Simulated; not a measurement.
# The substitutional impurity I_F in Rb2SiF6 (Fm-3m) at charge +1, part 3 of 3

Aim: the structure, spin and electronic states of I_F in Rb2SiF6 (Fm-3m) with charge +1. The model is a cell of 72 host atoms with 1 F taken out and 1 I put in.

Plane-wave PAW DFT, LDA; relaxation and single points of a defect supercell at fixed charge in a uniform background.

So far. Step 3 (Single point): Under LDA at one point at (¼, ¼, ¼), the highest filled state is spin down, spread over 2 of 72 atoms, and the lowest empty one, 0.35 eV above it, is spin down, spread over 2 of 72 atoms.

## 4. A twin run

Level of this step: plane-wave PAW DFT, LDA; relaxation of a defect supercell at fixed charge, one choice changed.

The first relaxation is repeated from another random start, with a change in its input.

The input, qp1_M1.try0/input.yaml:

```yaml
crystal:
  lattice:
    - [0.0, 4.07031613, 4.07031613]
    - [4.07031613, 0.0, 4.07031613]
    - [4.07031613, 4.07031613, 0.0]
  atoms:
    - { symbol: Rb, position: [0.75, 0.75, 0.75] }
    - { symbol: Rb, position: [0.25, 0.25, 0.25] }
    - { symbol: Si, position: [0.0, 0.0, 0.0] }
    - { symbol: F, position: [0.79246745, 0.20753255, 0.79246745] }
    - { symbol: F, position: [0.20753255, 0.20753255, 0.79246745] }
    - { symbol: F, position: [0.79246745, 0.79246745, 0.20753255] }
    - { symbol: F, position: [0.20753255, 0.79246745, 0.20753255] }
    - { symbol: F, position: [0.20753255, 0.79246745, 0.79246745] }
    - { symbol: F, position: [0.79246745, 0.20753255, 0.20753255] }
  supercell: [2, 2, 2]
  defects: [{ substitution: { at: 14, symbol: I } }]
total_charge: 1
basis:
  ecutwfc: 420
  xc_grid: 2
hamiltonian:
  xc: lda
kpoints:
  mp_grid: { grid: [1, 1, 1], shift: [0.25, 0.25, 0.25] }
magnetization:
  spin_polarized: true
  initial_magnetization: 1
scf:
  occupations: { method: fermi_dirac, width: 0.01 }
  max_iter: 60
output:
  forces: true
  charged_corrections:
    epsilon: 2.05
    static_epsilon: 4.75
    defect_position: [0.398113, 0.398113, 0.601887]
relax:
  f_tol: 0.02
  max_steps: 40
  random_displacement: { seed: 5110 }
```

On the command line:

```bash
$ dft run input.yaml --threads 4 --pin off --max-ram 6594MiB --backend cpu --events-out ev --progress --plain --runs-dir out
```

Numbers of over 12 decimals in the logs are rounded to 6 here.

The log of the run:

```text
[...]
Crystal: 72 atoms, lattice volume = 1078.958 Å³
Basis set: ecut = 420 eV, 21187 PW (Γ), exchange–correlation on 160×160×160 points (8 copies of the dense FFT grid, shifted against one another)
Bands: 333, of which v1, the nominal top of the filled ones, is band 261 counted from 1 (260 counted from 0)
Symmetry: 1 space group operations
k-points: 1
[...]
Starting moments: Σ|m| = 1 μB on 72 of 72 sites
[...]
SCF iter   1: F=—  HF=-100396.010741 eV  |F-HF|=—  |Δ(HF+E_count)|=         —  Δρ=4.65e-2 (↑4.53e-2 ↓4.65e-2)  dr2=1.21e2  dr2_m=1.28e-1  M=0.655 μB ∫|m|=0.725 μB  β_m=0.30  ethr=3.10e-3  ⟨swp⟩=8.0  Hψ=3450  notcnv=0  defer=46
[...]
spin=Collinear: Kerker preconditioning applied to the charge; magnetization (m = ρ↑ − ρ↓) channel mixes plain (no charge-response kernel on spin).
SCF iter   2: F=—  HF=-100375.699420 eV  |F-HF|=—  |Δ(HF+E_count)|=    2.03e1  Δρ=2.74e-2 (↑2.65e-2 ↓2.74e-2)  dr2=6.33e1  dr2_m=5.77e-2  M=0.618 μB ∫|m|=0.673 μB  β_m=0.30  ethr=3.10e-3  ⟨swp⟩=3.0  Hψ=1210  notcnv=0  defer=132
[...]
SCF iter  10: F=—  HF=-100348.676147 eV  |F-HF|=—  |Δ(HF+E_count)|=   1.99e-2  Δρ=1.91e-3 (↑1.38e-3 ↓1.91e-3)  dr2=7.68e-2  dr2_m=1.77e-2  M=1.000 μB ∫|m|=1.035 μB  β_m=0.30  ethr=2.62e-5  ⟨swp⟩=3.0  Hψ=1127  notcnv=0  defer=136
[...]
spin-set hold released at iteration 10 (site moments contracting): the magnetisation degrees of freedom join the quasi-Newton model from the next iteration; the mixer history was flushed
SCF iter  11: F=—  HF=-100348.679406 eV  |F-HF|=—  |Δ(HF+E_count)|=   3.26e-3  Δρ=1.16e-3 (↑9.92e-4 ↓1.16e-3)  dr2=5.35e-2  dr2_m=6.85e-3  M=1.000 μB ∫|m|=1.033 μB  β_m=0.40  ethr=1.47e-5  ⟨swp⟩=2.5  Hψ=851  notcnv=0  defer=136
[...]
SCF iter  28: F=-100348.682978 eV  HF=-100348.682978 eV  |F-HF|=1.47e-7  |Δ(HF+E_count)|=   3.25e-7  Δρ=2.90e-6 (↑1.22e-6 ↓2.90e-6)  dr2=1.88e-7  dr2_m=1.65e-8  M=1.000 μB ∫|m|=1.029 μB  ethr=1.27e-9  ⟨swp⟩=3.0  Hψ=1487  notcnv=0
SCF 1 converged in 28 iterations: F = -100348.682978 eV  dr2 = 1.88e-7
[...]
relax step   1: F+E_penalty+E_count = -100348.68297764 eV  Δ(F+E_penalty+E_count) = +0.000e0 eV  max|allowed force component| = 4.502e1 eV/Å  Δτ_max = 0.0000 Å  (28 SCF iters, dr2 threshold 1.00e-5 eV, accepted)
[...]
relax step   2: F+E_penalty+E_count = -100356.94794351 eV  Δ(F+E_penalty+E_count) = -8.265e0 eV  max|allowed force component| = 1.612e1 eV/Å  Δτ_max = 0.1949 Å  (12 SCF iters, dr2 threshold 1.00e-4 eV, accepted)
[...]
relax step   5: F+E_penalty+E_count = -100363.68906001 eV  Δ(F+E_penalty+E_count) = -6.494e-1 eV  max|allowed force component| = 1.365e0 eV/Å  Δτ_max = 0.1946 Å  (13 SCF iters, dr2 threshold 1.00e-4 eV, accepted)
[...]
relax step  10: F+E_penalty+E_count = -100364.04587392 eV  Δ(F+E_penalty+E_count) = +5.133e-2 eV  max|allowed force component| = 1.350e0 eV/Å  Δτ_max = 0.0945 Å  (7 SCF iters, dr2 threshold 2.21e-5 eV, rejected (line search))
[...]
relax step  13: F+E_penalty+E_count = -100364.11695754 eV  Δ(F+E_penalty+E_count) = -4.209e-4 eV  max|allowed force component| = 1.195e-2 eV/Å  Δτ_max = 0.0110 Å  (7 SCF iters, accepted)
NSCF: frozen V_eff on 1 k-points
[...]
SCF converged after 7 iterations
Magnetization: 1.0000 μB (261.0000 up, 260.0000 down)
Absolute magnetization: 1.0512 μB (∫|ρ↑−ρ↓|, with the PAW one-centre terms)
[...]
Per-site moments (μB) at R_I (Å): [(0.00514787, 1.084208), (1.1688560670098733e-5, 1.152766), (-1.1432874895072127e-5, 0.696497), [... 69 left out ...]
Free energy (F): -100364.116958 eV
[...]
Internal energy: -100364.116958 eV  (E = F + TS)
E sigma→0 (E₀):  -100364.116958 eV
Fermi energy:    3.773471 eV
[...]
--- Forces (eV/Å), atoms counted from 1 ---
  atom   1  Rb    -0.00293007    -0.00094382    -0.00133398
  atom   2  Rb     0.00119253     0.00008475    -0.00024784
  [... 7 atoms left out ...]
  atom  10  Rb     0.00283878     0.00090484     0.00060941
  [... 4 atoms left out ...]
  atom  15  I     -0.00078886     0.00093562     0.01194819
  [... 6 atoms left out ...]
  atom  22  F     -0.00087942     0.00031915    -0.00252332
  [... 6 atoms left out ...]
  atom  29  Rb     0.00256893     0.00006380    -0.00100014
  [... 6 atoms left out ...]
  atom  36  F     -0.00111995     0.00108094     0.00105875
  [... 7 atoms left out ...]
  atom  44  F      0.00064166     0.00110037     0.00013382
  [... 2 atoms left out ...]
  atom  47  Rb    -0.00275009     0.00129580     0.00053406
  [... 4 atoms left out ...]
  atom  52  F     -0.00091706     0.00172854    -0.00067713
[...]
atom  66  Si     0.00273085     0.00293671    -0.00633876
[...]
max |Σ_I F_I| component: 1.75e-5 eV/Å
--- Charged-cell corrections in eV (Makov–Payne, q = +1.000 e, ε = 4.750) ---
[...]
E_corr1          = +0.426841  (monopole, q²α_M/2εL)
[...]
--- Band table (eV) ---
[...]
--- The result so far, ahead of a search for a lower minimum behind the relaxation; the run's own can be another ---
--- Relaxed structure (13 steps of the walk, 12 accepted, 0 SCFs on fresh bases) ---
  F+E_penalty+E_count = -100364.11695754 eV   max|allowed force component| = 1.195e-2 eV/Å
  atoms:
    - { symbol: Rb, position: [0.382580, 0.363946, 0.351546] }
    - { symbol: Rb, position: [0.124866, 0.131078, 0.124806] }
[...]
- { symbol: Rb, position: [0.364212, 0.382482, 0.902216] }
[...]
- { symbol: I, position: [0.315195, 0.315088, 0.684928] }
[...]
- { symbol: F, position: [0.382247, 0.584124, 0.416007] }
[...]
- { symbol: Rb, position: [0.098137, 0.648828, 0.635836] }
[...]
- { symbol: F, position: [0.384982, 0.587661, 0.615021] }
[...]
- { symbol: F, position: [0.587630, 0.385189, 0.412390] }
    [... 2 atoms left out ...]
    - { symbol: Rb, position: [0.648835, 0.097981, 0.617592] }
    [... 4 atoms left out ...]
    - { symbol: F, position: [0.583970, 0.382305, 0.617822] }
    [... 13 atoms left out ...]
    - { symbol: Si, position: [0.495883, 0.495981, 0.504147] }
    [... 78 atoms left out ...]
```

Run time: 10 min. Hardware: 4 threads of Arm Neoverse V2, shared host; peak memory 3.5 GiB; 40 min of CPU time.

The change under test: free moment. Keys that steer the run, such as step limits, occupations and the start, can differ too, as the input shows.

Relaxation path:

```csv
step,energy less that of the first step (eV),largest force component (eV/Å)
1,0.0000,45.0155
2,-8.2650,16.1171
3,-12.5128,6.8366
4,-14.3566,3.3201
5,-15.0061,1.3647
6,-15.2496,0.7556
7,-15.3494,0.3559
8,-15.3868,0.3844
9,-15.4142,0.2389
10,-15.3629,1.3504
11,-15.4324,0.0500
12,-15.4336,0.0307
13,-15.4340,0.0119
```

Relaxation step 10 was tried and not accepted.

The atoms that moved most (Å, from the sites as typed, ahead of the random displacement, the mean shift of all atoms taken out):

```csv
atom,dx,dy,dz,length
I15,-0.001,-0.002,-1.323,1.323
Rb1,-0.282,-0.132,-0.031,0.313
Rb29,0.281,-0.134,-0.027,0.312
Rb47,-0.282,0.131,-0.028,0.312
Rb10,0.281,0.131,-0.029,0.311
F33,-0.302,0.001,-0.036,0.304
F42,0.300,-0.001,-0.034,0.302
F18,-0.239,0.004,-0.152,0.283
```

With the change (free moment) the relaxation ends 0.000 eV above the first, level with it.

From the caveats of place-levels on the LDA run of this state at one point at (¼, ¼, ¼), each cut to its opening words:

- charge +1 (1 μB): how wide its charge is, is not read beside other atoms or cores, and a band state would take no correction
- charge +1 (1 μB): it set out from the moments of a save, which an earlier run chose

The relaxation ends 214 meV an atom lower than the displaced start, with a largest force component of 0.012 eV/Å.

## 5. Outcome

```yaml
charge: +1
total_moment: 1.00 μB, locked in the input
energy_gained_in_the_first_finished_relaxation_of_this_state_as_set_up: 17.14 eV, from the randomly displaced start
largest_displacement_from_the_ideal_sites: 1.32 Å
neighbours_of_i15: F 2.61, F 2.61, F 2.88, F 2.89, Si 2.94, F 3.19, F 3.19, F 3.24, F 3.24 Å
correction_by_place_levels_image_charge_and_alignment_lda: 0.70 eV
move_of_i15_off_its_site: 1.32 Å
highest_filled_state_at_the_first_k_point: spin down, spread over 2 of 72 atoms
lowest_empty_state_at_the_first_k_point: 0.35 eV above it, spin down, spread over 2 of 72 atoms
largest_moment_in_an_atom_s_sphere: 0.44 μB on I15
largest_contact_hyperfine_coupling: 445 MHz (19F, F17)
```

At charge +1 the cell relaxes by 17.14 eV from its start (a figure that depends in part on that start) in its first finished relaxation; after the last one (LDA) atoms stand up to 1.32 Å from the ideal sites; at the first k-point the highest filled state is spread over 2 of 72 atoms and the lowest empty one lies 0.35 eV above it. place-levels (LDA) holds charge +1 at 1 μB, and puts (+1/0) at 2.04 eV above the valence top, with a gap of 7.55 eV. The energy fell by 17.142 eV from the randomly displaced start; against the sites as typed, I15 ends farthest off, by 1.32 Å, once the mean shift is taken out. I15 ends 1.33 Å from where it was put, so the defect's name tells the start alone. With the change (free moment) the relaxation ends 0.000 eV above the first, level with it. What this leaves open: one k-point off the zone centre stands for the whole zone; LDA makes the gap too small and tends to spread out bound carriers; spin–orbit coupling, which can matter with heavy atoms, is left out.

[Logs are printed without paths, hosts, clocks, repeated set-up lines and the standing remarks that a program may print on its own settings, such as how far it seeks lower states.]

[Hosts, paths, dates, database ids (printed as entryN), source tags and the programs' standing remarks are cut or masked in the printed files.]

[A defect's name tells the site on which it was built; relaxed atoms can leave that site.]

[For some hosts the program warned that the k-mesh of the response run may be too coarse for force constants and the static dielectric constant; such warnings are not shown here.]
